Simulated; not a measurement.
# C (Fd-3m): Pt_C, q = −1

How does the lattice of C (Fd-3m) respond to Pt_C at charge −1, and which states lie at the filling edge? The model is a cell of 128 host atoms with 1 C taken out and 1 Pt put in.

Program: an electronic-structure code. Level of theory: plane-wave PAW DFT, PBEsol; relaxation and single points of a defect supercell at fixed charge in a uniform background. Results are calculated unless marked as measured.

## 1. Set-up

The cell holds 128 atoms: 127 C and 1 Pt. Its edges and angles: a = 10.052 Å, b = 10.052 Å, c = 10.052 Å, α = 60.0°, β = 60.0°, γ = 60.0°. It derives from C (space group Fd-3m). Nearest the centre at fractional (0.500, 0.500, 0.500): Pt85 at 0.00 Å, C86 at 1.54 Å, C54 at 1.54 Å, C78 at 1.54 Å, C84 at 1.54 Å, C53 at 2.51 Å, C55 at 2.51 Å, C83 at 2.51 Å. The cell carries charge −1.

Screening for the image-charge correction: ε∞ = 5.87, ε0 = 5.87, from a response run on this crystal (DFPT, PBEsol) at that run's own cell.

The cell's shortest repeat is 10.1 Å.

The run is spin-polarised, with the moment locked to 1 μB.

## 2. Geometry, PBEsol

Random displacements of about 0.05 Å break the site symmetry at the start, so that the relaxation can reach a distorted minimum if there is one. Forces are taken at one point at (¼, ¼, ¼). The cell holds 1 electron more than the neutral one, with a uniform background that keeps it neutral on the whole. The electron count is odd, so at least one spin is unpaired; this run locks the moment at 1 μB.

The input, qm1_M1.relax/input.yaml:

```yaml
crystal:
  lattice:
    - [0.0, 1.77688093, 1.77688093]
    - [1.77688093, 0.0, 1.77688093]
    - [1.77688093, 1.77688093, 0.0]
  atoms:
    - { symbol: C, position: [0.0, 0.0, 0.0] }
    - { symbol: C, position: [0.25, 0.25, 0.25] }
  supercell: [4, 4, 4]
  defects: [{ substitution: { at: 84, symbol: Pt } }]
total_charge: -1
basis:
  ecutwfc: 420
  xc_grid: 2
hamiltonian:
  xc: pbesol
  pseudopotentials: { kind: paw, paw: { folder: soft_1 }, xc_functional: pbe }
kpoints:
  mp_grid: { grid: [1, 1, 1], shift: [0.25, 0.25, 0.25] }
magnetization:
  spin_polarized: true
  initial_magnetization: 1
  spin_locking: { lock_magnetization: hard }
scf:
  occupations: { method: fixed }
  max_iter: 80
output:
  forces: true
  charged_corrections: { epsilon: 5.87, static_epsilon: 5.87 }
relax:
  f_tol: 0.02
  max_steps: 80
  random_displacement: { amplitude: 0.05, seed: 2571 }
checkpoint:
  write: "../qm1_M1.relax.run"
  compress: false
  write_wavefunctions: true
  write_every: 100000
```

The run is started by

```bash
$ dft run input.yaml --threads 4 --pin off --max-ram 7536MiB --backend cpu --events-out ev --progress --plain --runs-dir out
```

Numbers of over 12 decimals in the logs are rounded to 6 here.

The log of the run:

```text
[... repeated set-up lines and file paths are left out, and long positions are rounded to six places ...]
Engine: dft, aarch64-unknown-linux-gnu
Pseudopotentials: kind: paw
Pseudopotential: C, paw, valence charge 4, recommended cutoff 420 eV (normal), soft_1/C.paw
Pseudopotential: Pt, paw, valence charge 18, recommended cutoff 420 eV (normal), soft_1/Pt.paw
Functional definition: PBEsol
  exchange = pbesol_x
  correlation = pbesol_c
Crystal: 128 atoms, lattice volume = 718.100 Å³
Basis set: ecut = 420 eV, 14163 PW (Γ), exchange–correlation on 144×144×144 points (8 copies of the dense FFT grid, shifted against one another)
Bands: 392, of which v1, the nominal top of the filled ones, is band 264 counted from 1 (263 counted from 0)
Symmetry: 1 space group operations
k-points: 1
Non-local potential: C, projectors of the file, l = 0: 2, l = 1: 2, l = 2: 1
Non-local potential: Pt, projectors of the file, l = 0: 3, l = 1: 2, l = 2: 2, l = 3: 1
PAW form: soft (Blöchl's): semilocal exchange-correlation on the pseudo side does not see the compensation charge
PAW frozen core: C, regenerated for the run's functional, and the local potential with it (the file was generated under x = pbe(κ = 0.804, μ = 0.219515), c = pbe(β = 0.066725))
PAW frozen core: Pt, regenerated for the run's functional, and the local potential with it (the file was generated under x = pbe(κ = 0.804, μ = 0.219515), c = pbe(β = 0.066725))
PAW one-centre angular grid: C, 110 points (default); XC on 64 Gauss nodes
PAW one-centre angular grid: Pt, 590 points (default); XC on 64 Gauss nodes
Initial density: superposition of atomic densities (chi_scale 0.1, normalization cell)
Starting moments: Σ|m| = 1 μB on 128 of 128 sites
Initial wavefunctions: pseudopotential atomic-orbital guess
Functional: x = pbesol(κ = 0.804, μ = 0.123457), c = pbesol(β = 0.046)
SCF iter   1: F=—  HF=-43698.786613 eV  |F-HF|=—  |Δ(HF+E_count)|=         —  Δρ=7.29e-2 (↑7.23e-2 ↓7.29e-2)  dr2=1.12e2  dr2_m=2.86e-2  M=1.000 μB ∫|m|=1.000 μB  β_m=0.30  ethr=3.10e-3  ⟨swp⟩=4.0  Hψ=2646  notcnv=0  defer=242
preconditioner: auto → Resta (q_TF=auto, 2.591 Å⁻¹)  ε∞=4.4  [insulator: Δε(μ)=0.149 eV  Ē_g=17.172 eV  n_scr=180 (ndim 8)  ℏωp=31.6 eV  f_vac=0.000  ε∞_Penn≈4.4]
spin=Collinear: Resta preconditioning applied to the charge; magnetization (m = ρ↑ − ρ↓) channel mixes plain (no charge-response kernel on spin).
SCF iter   2: F=—  HF=-43678.192589 eV  |F-HF|=—  |Δ(HF+E_count)|=    2.06e1  Δρ=5.18e-2 (↑5.16e-2 ↓5.18e-2)  dr2=5.50e1  dr2_m=3.86e-2  M=1.000 μB ∫|m|=1.004 μB  β_m=0.64  ethr=3.10e-3  ⟨swp⟩=3.0  Hψ=1197  notcnv=0  defer=246
SCF iter   3: F=—  HF=-43658.042373 eV  |F-HF|=—  |Δ(HF+E_count)|=    2.02e1  Δρ=1.07e-2 (↑1.07e-2 ↓1.01e-2)  dr2=7.43e0  dr2_m=2.59e-2  M=1.000 μB ∫|m|=1.214 μB  β_m=0.58  ethr=3.10e-3  ⟨swp⟩=3.5  Hψ=1088  notcnv=0  defer=249
SCF iter   4: F=—  HF=-43657.155509 eV  |F-HF|=—  |Δ(HF+E_count)|=   8.87e-1  Δρ=3.51e-3 (↑3.08e-3 ↓3.51e-3)  dr2=2.04e-1  dr2_m=4.91e-3  M=1.000 μB ∫|m|=1.072 μB  β_m=0.64  ethr=1.41e-3  ⟨swp⟩=3.0  Hψ=915  notcnv=0  defer=246
SCF iter   5: F=—  HF=-43657.224596 eV  |F-HF|=—  |Δ(HF+E_count)|=   6.91e-2  Δρ=1.47e-3 (↑1.42e-3 ↓1.47e-3)  dr2=2.91e-2  dr2_m=8.65e-4  M=1.000 μB ∫|m|=1.082 μB  β_m=0.80  ethr=3.87e-5  ⟨swp⟩=3.0  Hψ=1098  notcnv=0  defer=253
SCF iter   6: F=—  HF=-43657.245823 eV  |F-HF|=—  |Δ(HF+E_count)|=   2.12e-2  Δρ=3.37e-4 (↑2.52e-4 ↓3.37e-4)  dr2=2.02e-3  dr2_m=8.76e-5  M=1.000 μB ∫|m|=1.095 μB  β_m=0.76  ethr=5.52e-6  ⟨swp⟩=3.0  Hψ=1012  notcnv=0  defer=253
SCF iter   7: F=—  HF=-43657.245345 eV  |F-HF|=—  |Δ(HF+E_count)|=   4.78e-4  Δρ=9.87e-5 (↑8.94e-5 ↓9.87e-5)  dr2=1.73e-4  dr2_m=1.59e-5  M=1.000 μB ∫|m|=1.099 μB  β_m=0.81  ethr=3.83e-7  ⟨swp⟩=2.5  Hψ=1195  notcnv=0  defer=253
SCF iter   8: F=—  HF=-43657.245381 eV  |F-HF|=—  |Δ(HF+E_count)|=   3.63e-5  Δρ=3.13e-5 (↑3.07e-5 ↓3.13e-5)  dr2=2.32e-5  dr2_m=1.48e-6  M=1.000 μB ∫|m|=1.101 μB  β_m=0.79  ethr=3.28e-8  ⟨swp⟩=3.0  Hψ=1074  notcnv=0  defer=253
SCF iter   9: F=—  HF=-43657.245382 eV  |F-HF|=—  |Δ(HF+E_count)|=   4.77e-7  Δρ=1.46e-5 (↑7.20e-6 ↓1.46e-5)  dr2=1.81e-6  dr2_m=5.02e-7  M=1.000 μB ∫|m|=1.102 μB  β_m=0.83  ethr=1.90e-9  ⟨swp⟩=4.0  Hψ=1849  notcnv=0
SCF iter  10: F=-43657.245382 eV  HF=-43657.245382 eV  |F-HF|=1.59e-8  |Δ(HF+E_count)|=   3.54e-7  Δρ=3.29e-6 (↑3.18e-6 ↓3.29e-6)  dr2=7.84e-8  dr2_m=4.82e-8  M=1.000 μB ∫|m|=1.102 μB  ethr=3.44e-10  ⟨swp⟩=3.5  Hψ=1535  notcnv=0
SCF 1 converged in 10 iterations: F = -43657.245382 eV  dr2 = 7.84e-8
  greatest PAW one-centre occupation: 1.007 electrons in one spin orbital (limit 2), on the Pt atom at site 84 (counted from 0), in its partial waves of l = 1
relax step   1: F+E_penalty+E_count = -43657.24538210 eV  Δ(F+E_penalty+E_count) = +0.000e0 eV  max|allowed force component| = 1.937e1 eV/Å  Δτ_max = 0.0000 Å  (10 SCF iters, dr2 threshold 1.00e-5 eV, accepted)
[... the SCF cycles and remarks between the steps are left out from here to the last step ...]
relax step   2: F+E_penalty+E_count = -43674.50131987 eV  Δ(F+E_penalty+E_count) = -1.726e1 eV  max|allowed force component| = 6.289e0 eV/Å  Δτ_max = 0.1997 Å  (10 SCF iters, dr2 threshold 1.00e-4 eV, accepted)
relax step   3: F+E_penalty+E_count = -43678.02855722 eV  Δ(F+E_penalty+E_count) = -3.527e0 eV  max|allowed force component| = 2.634e0 eV/Å  Δτ_max = 0.2000 Å  (7 SCF iters, dr2 threshold 1.00e-4 eV, accepted)
relax step   4: F+E_penalty+E_count = -43678.70075809 eV  Δ(F+E_penalty+E_count) = -6.722e-1 eV  max|allowed force component| = 1.102e0 eV/Å  Δτ_max = 0.0520 Å  (6 SCF iters, dr2 threshold 1.00e-4 eV, accepted)
relax step   5: F+E_penalty+E_count = -43678.68529857 eV  Δ(F+E_penalty+E_count) = +1.546e-2 eV  max|allowed force component| = 6.982e-1 eV/Å  Δτ_max = 0.1877 Å  (11 SCF iters, dr2 threshold 1.00e-4 eV, rejected (line search))
relax step   6: F+E_penalty+E_count = -43678.81472064 eV  Δ(F+E_penalty+E_count) = -1.140e-1 eV  max|allowed force component| = 5.246e-1 eV/Å  Δτ_max = 0.0916 Å  (10 SCF iters, accepted)
relax step   7: F+E_penalty+E_count = -43678.82642478 eV  Δ(F+E_penalty+E_count) = -1.170e-2 eV  max|allowed force component| = 1.263e-1 eV/Å  Δτ_max = 0.0185 Å  (7 SCF iters, dr2 threshold 4.81e-5 eV, accepted)
relax step   8: F+E_penalty+E_count = -43678.82796453 eV  Δ(F+E_penalty+E_count) = -1.540e-3 eV  max|allowed force component| = 6.819e-2 eV/Å  Δτ_max = 0.0065 Å  (8 SCF iters, dr2 threshold 9.98e-7 eV, accepted)
relax step   9: F+E_penalty+E_count = -43678.79025406 eV  Δ(F+E_penalty+E_count) = +3.771e-2 eV  max|allowed force component| = 5.681e-1 eV/Å  Δτ_max = 0.0399 Å  (11 SCF iters, rejected (line search))
relax step  10: F+E_penalty+E_count = -43678.82874411 eV  Δ(F+E_penalty+E_count) = -7.796e-4 eV  max|allowed force component| = 3.678e-2 eV/Å  Δτ_max = 0.0054 Å  (10 SCF iters, accepted)
relax step  11: F+E_penalty+E_count = -43678.82892978 eV  Δ(F+E_penalty+E_count) = -1.857e-4 eV  max|allowed force component| = 2.013e-2 eV/Å  Δτ_max = 0.0037 Å  (8 SCF iters, accepted)
relax step  12: F+E_penalty+E_count = -43678.82900910 eV  Δ(F+E_penalty+E_count) = -7.932e-5 eV  max|allowed force component| = 1.157e-2 eV/Å  Δτ_max = 0.0022 Å  (8 SCF iters, accepted)
SCF iter   1: F=—  HF=-43678.829788 eV  |F-HF|=—  |Δ(HF+E_count)|=         —  Δρ=8.79e-5 (↑8.79e-5 ↓8.67e-5)  dr2=1.76e-4  dr2_m=3.05e-6  M=1.000 μB ∫|m|=1.248 μB  β_m=0.30  ethr=4.25e-7  ⟨swp⟩=4.0  Hψ=1000  notcnv=0  defer=245
SCF iter   2: F=—  HF=-43678.829760 eV  |F-HF|=—  |Δ(HF+E_count)|=   2.79e-5  Δρ=4.95e-5 (↑4.95e-5 ↓4.94e-5)  dr2=3.90e-5  dr2_m=1.52e-6  M=1.000 μB ∫|m|=1.248 μB  β_m=0.43  ethr=3.34e-8  ⟨swp⟩=2.0  Hψ=905  notcnv=0  defer=242
SCF iter   3: F=—  HF=-43678.829037 eV  |F-HF|=—  |Δ(HF+E_count)|=   7.23e-4  Δρ=1.84e-5 (↑1.82e-5 ↓1.84e-5)  dr2=3.63e-6  dr2_m=3.59e-7  M=1.000 μB ∫|m|=1.248 μB  β_m=0.58  ethr=7.41e-9  ⟨swp⟩=2.0  Hψ=1066  notcnv=0  defer=242
SCF iter   4: F=—  HF=-43678.829036 eV  |F-HF|=—  |Δ(HF+E_count)|=   6.62e-7  Δρ=3.53e-6 (↑3.12e-6 ↓3.53e-6)  dr2=1.23e-7  dr2_m=3.14e-8  M=1.000 μB ∫|m|=1.247 μB  β_m=0.70  ethr=6.89e-10  ⟨swp⟩=2.0  Hψ=1069  notcnv=0  defer=242
iter 5 did not close the SCF: its close was put off for a magnetic moment that had not settled (scf_convergence_deferred on its scf_iter line)
SCF iter   5: F=-43678.829036 eV  HF=-43678.829036 eV  |F-HF|=8.73e-11  |Δ(HF+E_count)|=   1.89e-8  Δρ=1.22e-6 (↑1.22e-6 ↓9.47e-7)  dr2=9.07e-9  dr2_m=5.42e-9  M=1.000 μB ∫|m|=1.247 μB  β_m=0.78  ethr=1.90e-11  ⟨swp⟩=4.0  Hψ=1891  notcnv=0
iter 6 did not close the SCF: its close was put off for a magnetic moment that had not settled (scf_convergence_deferred on its scf_iter line)
SCF iter   6: F=-43678.829036 eV  HF=-43678.829036 eV  |F-HF|=4.80e-10  |Δ(HF+E_count)|=   6.10e-9  Δρ=4.87e-7 (↑4.87e-7 ↓4.81e-7)  dr2=1.97e-9  dr2_m=1.17e-9  M=1.000 μB ∫|m|=1.247 μB  β_m=0.86  ethr=1.72e-12  ⟨swp⟩=1.0  Hψ=1885  notcnv=0
SCF iter   7: F=-43678.829036 eV  HF=-43678.829036 eV  |F-HF|=4.00e-10  |Δ(HF+E_count)|=   1.62e-9  Δρ=2.65e-7 (↑2.49e-7 ↓2.65e-7)  dr2=7.83e-10  dr2_m=3.21e-10  M=1.000 μB ∫|m|=1.247 μB  ethr=1.00e-12  ⟨swp⟩=1.0  Hψ=1863  notcnv=0
SCF 13 converged in 7 iterations: F = -43678.829036 eV  dr2 = 7.83e-10
relax step  13: F+E_penalty+E_count = -43678.82903632 eV  Δ(F+E_penalty+E_count) = -2.723e-5 eV  max|allowed force component| = 5.504e-3 eV/Å  Δτ_max = 0.0013 Å  (7 SCF iters, accepted)
NSCF: frozen V_eff on 1 k-points
the band table was solved once a step of the walk had ended and its energy, with any forces and stress, was formed, with the checks that follow a solve (3585 applications of the Hamiltonian). They found nothing against the state; [...]
SCF converged after 7 iterations
Stability checked in part: among states of this total moment the steps that led to this state did not find it unstable. No probe was made; neither looks for a lower state of another moment (fixed_total_moment; see scf.lower_state_search)
Magnetization: 1.0000 μB (264.0000 up, 263.0000 down)
Absolute magnetization: 1.2534 μB (∫|ρ↑−ρ↓|, with the PAW one-centre terms)
Spin contamination: 0.0259 ħ² per cell (⟨S²⟩ above its minimum at these occupations)
Per-site moments (μB) at R_I (Å): [(-5.698378416285047e-5, 0.634489), (0.000428669, 0.633891), (-3.4727002583845187e-7, 0.633845), [... 125 left out ...]
Free energy (F): -43678.829036 eV
Harris-Foulkes:  -43678.829036 eV  (|F-HF|=4.00e-10)
Internal energy: -43678.829036 eV  (E = F + TS)
E sigma→0 (E₀):  -43678.829036 eV
Fermi energy:    17.128262 (↑ 17.128262, ↓ 16.861686) eV
--- Per-component energies (eV) ---
  E_band       = 2186.306734
  E_kinetic    = 12131.695045
  E_local      = -9382.730918  (includes V_loc(G=0)·N_el)
  E_nonlocal   = 3139.528944
  E_hartree    = 2701.148063
  E_xc         = -6288.553540
  E_vxc        = -7777.659618  (∫ρ·V_xc dr)
  E_paw        = -21558.934221  (= ΣΔE_a)
  E_vpaw       = -1326.828041  (= ΣTr[D̂ρ^β])
  E_aug_tail   = 0.003683  (compensation charges beyond the density's cutoff)
  E_ewald      = -24423.952886
  E_core_change = 2.966793  (= ΣΔE_core)
  E_smearing   = -0.000000  (= −TS)
  E_closure    = 0.000000  (closes the sum)
  E_deformation_potential = -22.245809  (in the stress; not in F)
  Σ components = -43678.829036   (vs F -43678.829036, Δ=0.00e0)
--- Forces (eV/Å), atoms counted from 1 ---
  atom   1  C     -0.00008302     0.00040562    -0.00020084
  atom   2  C     -0.00038132    -0.00009507    -0.00009325
  [... 50 atoms left out ...]
  atom  53  C     -0.00066164     0.00146095     0.00135114
  atom  54  C     -0.00089575     0.00007118     0.00390664
  atom  55  C     -0.00074738     0.00080444     0.00155131
  [... 5 atoms left out ...]
  atom  61  C     -0.00040704     0.00040891     0.00024510
  [... 16 atoms left out ...]
  atom  78  C     -0.00135064     0.00201125    -0.00014149
  atom  79  C     -0.00011139    -0.00049205     0.00097850
  [... 4 atoms left out ...]
  atom  84  C      0.00432341     0.00159668    -0.00420995
  atom  85  Pt     0.00148964    -0.00381642    -0.00084202
  atom  86  C     -0.00430168     0.00058422    -0.00550358
  atom  87  C      0.00088684    -0.00035372     0.00367635
  [... 41 atoms left out ...]
  max |Σ_I F_I| component: 6.00e-6 eV/Å
--- Charged-cell corrections in eV (Makov–Payne, q = -1.000 e, ε = 5.870) ---
  F (periodic)     = -43678.829036  (uncorrected; the corrections below are reported, never added to it)
  E_corr1          = +0.395605  (monopole, q²α_M/2εL)
  F Makov-Payne    = -43678.433431  (F + E_corr1; no measured alignment; for a localised charge, not one spread in a band: unchecked)
  no potential alignment in this run, which stands beside a crystal: run the host's input off dft write-host-input, and read the two finished runs by dft place-levels (neither reads a slab, a wire or a sheet, whose cell leaves a vacuum)
--- Band table (eV) ---
  k-point 0 ↑: bands = ["-83.7373", "-38.1964", "-38.1904", "-38.0072", [... 384 left out ...] "24.8242", "24.8244", "24.8548", "24.9055"]
  k-point 0 ↓: bands = ["-83.6190", "-38.1382", "-37.9955", "-37.8528", [... 384 left out ...] "24.8305", "24.8374", "24.8618", "24.9207"]
--- Relaxed structure (13 steps of the walk, 11 accepted, 0 SCFs on fresh bases) ---
  F+E_penalty+E_count = -43678.82903632 eV   max|allowed force component| = 5.504e-3 eV/Å
  atoms:
    - { symbol: C, position: [7.765370909592711e-5, -0.000601, -2.135356495575866e-5] }
    - { symbol: C, position: [0.062762, 0.062083, 0.062330] }
    [... 50 atoms left out ...]
    - { symbol: C, position: [0.244512, 0.501506, 0.499944] }
    - { symbol: C, position: [0.278853, 0.575109, 0.570092] }
    - { symbol: C, position: [0.245900, 0.501388, 0.751592] }
    [... 5 atoms left out ...]
    - { symbol: C, position: [0.243416, 0.754256, 0.500641] }
    [... 16 atoms left out ...]
    - { symbol: C, position: [0.575791, 0.278198, 0.570060] }
    - { symbol: C, position: [0.502066, 0.245234, 0.751580] }
    [... 4 atoms left out ...]
    - { symbol: C, position: [0.569826, 0.569108, 0.276779] }
    - { symbol: Pt, position: [0.507713, 0.507023, 0.500871] }
    - { symbol: C, position: [0.578256, 0.577619, 0.585680] }
    - { symbol: C, position: [0.501951, 0.501280, 0.758412] }
    [... 41 atoms left out ...]
```

Elapsed: 10 min, on 4 threads of Arm Neoverse V1, shared host; peak memory 3.4 GiB.

Step by step:

```
step  energy less that of the first step (eV)  largest force component (eV/Å)
   1                                   0.0000                         19.3698
   2                                 -17.2559                          6.2895
   3                                 -20.7832                          2.6342
   4                                 -21.4554                          1.1017
   5                                 -21.4399                          0.6982
   6                                 -21.5693                          0.5246
   7                                 -21.5810                          0.1263
   8                                 -21.5826                          0.0682
   9                                 -21.5449                          0.5681
  10                                 -21.5834                          0.0368
  11                                 -21.5835                          0.0201
  12                                 -21.5836                          0.0116
  13                                 -21.5837                          0.0055
```

Relaxation steps 5, 9 were tried and not accepted.

The atoms that moved most (Å, from the sites as typed, ahead of the random displacement, the mean shift of all atoms taken out):

```csv
atom,dx,dy,dz,length
C86,0.275,0.274,0.220,0.447
C84,-0.204,-0.204,0.100,0.306
C54,0.146,-0.187,-0.148,0.280
C78,-0.187,0.146,-0.148,0.280
Pt85,0.059,0.059,0.106,0.134
C87,0.071,0.071,0.024,0.104
C83,-0.061,-0.061,0.003,0.087
C93,0.060,0.032,0.038,0.078
```

The largest force component ends at 0.0055 eV/Å, within the tolerance of 0.02 eV/Å. The energy fell by 21.58 eV, counted from the randomly displaced start.

Neighbours of Pt85 at the end:

```
atom  distance (Å)
 C84         1.852
 C86         1.856
 C78         1.883
 C54         1.883
C117         2.466
 C93         2.467
 C91         2.520
C115         2.520
 C87         2.532
C109         2.575
 C61         2.575
 C79         2.579
 C55         2.580
```

(Part 1 of 2 ends here.)

[Logs are printed without paths, hosts, clocks, repeated set-up lines and the standing remarks that a program may print on its own settings, such as how far it seeks lower states.]

[Hosts, paths, dates, database ids (printed as entryN), source tags and the programs' standing remarks are cut or masked in the printed files.]

[A defect's name tells the site on which it was built; relaxed atoms can leave that site.]

[For some hosts the program warned that the k-mesh of the response run may be too coarse for force constants and the static dielectric constant; such warnings are not shown here.]
